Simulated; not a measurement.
Records of electronic-structure calculations.

```xyz
4
Lattice="4.734 0.000 0.000 0.000 4.734 0.000 0.000 0.000 4.734" Properties=species:S:1:pos:R:3 pbc="T T T" subject="Ce3Al: unfolded bands" method="DFT, LDA+U, plane-wave PAW, default files, scalar-relativistic" program="unnamed code" settings_of_one_run="cutoff 420 eV, 8×8×8 k-mesh, Fermi-Dirac occupations, smearing width 0.05 eV, collinear spin, photon energies (21.2, 60, 1486.7, 2150, 8047.8) eV, gaussian fwhm 0.35 eV, lorentzian fwhm at zero 0.2 eV, lorentzian slope 0.03 eV per eV, sample temperature 300 K, light linear, analyser angle 54.7 deg from the beam (unpolarised) or the polarisation (linear), emission gaussian fwhm 0.8 eV, DOS k mesh 10×10×10, DOS method tetrahedron, spectral half width 0.15 eV, supercell matrix ([-1, 1, 1], [1, -1, 1], [1, 1, -1]), paw, starting moments 1 1 1 0 μB" cost="2 runs, 33 min in all on 2 threads of Arm Neoverse V1, shared host (the runs of this entry)" notes="In doubt: a part-filled 4f shell, where there is one, can sit in one of many states, so energies may not be the lowest and differences between runs may mislead; derivatives with an open 4f shell can jump between states, which bears on forces and vibrations. The run is spin-polarised, with a total moment of 3.64 μB a cell (absolute 3.65). The program’s warnings: filled band counts differ across k points, given moment on shells and open shell order search. At 1486.7 eV the valence spectrum has its highest listed peak within 13 eV at 2.0 eV (Ce 4f), and the deeper Ce 5p line at 16.8 eV is higher still (without the spin–orbit splitting that a measurement shows). Band theory can’t give the multiplets or the screened and unscreened peaks that open f shells show in photoemission, so the f part is a rough guide. Spin–orbit coupling is left out, which matters for the heavy atoms here." least_gap_of_the_main_run_on_its_meshes_and_path="under 0.05 eV or none" weight_of_the_stored_levels_near_the_edges_6_ev_each_way_at_most_held_by_levels_of_under_half_a_state="67 %, in 17.4 levels a point" strongest_listed_peak_within_13_ev_of_the_zero_at_1486p7_ev="2.0 eV binding, mostly Ce 4f" strongest_listed_peak_within_13_ev_of_the_zero_at_21p2_ev="1.1 eV binding, mostly Ce 5d" ce_4f_centre_of_the_filled_part="-1.98 eV (1.1 states an atom)"
Ce    0.000    2.367    2.367
Ce    2.367    0.000    2.367
Ce    2.367    2.367    0.000
Al    0.000    0.000    0.000
```

[Logs are printed without paths, hosts, clocks, repeated set-up lines and the standing remarks that a program may print on its own settings, such as how far it seeks lower states.]

[Hosts, paths, dates, database ids (printed as entryN), source tags and the programs' standing remarks are cut or masked in the printed files.]

[Maps of the electrostatic potential energy from the program leave out the sawtooth potential of an applied field or a dipole correction, so their vacuum need not be flat; work functions include it.]
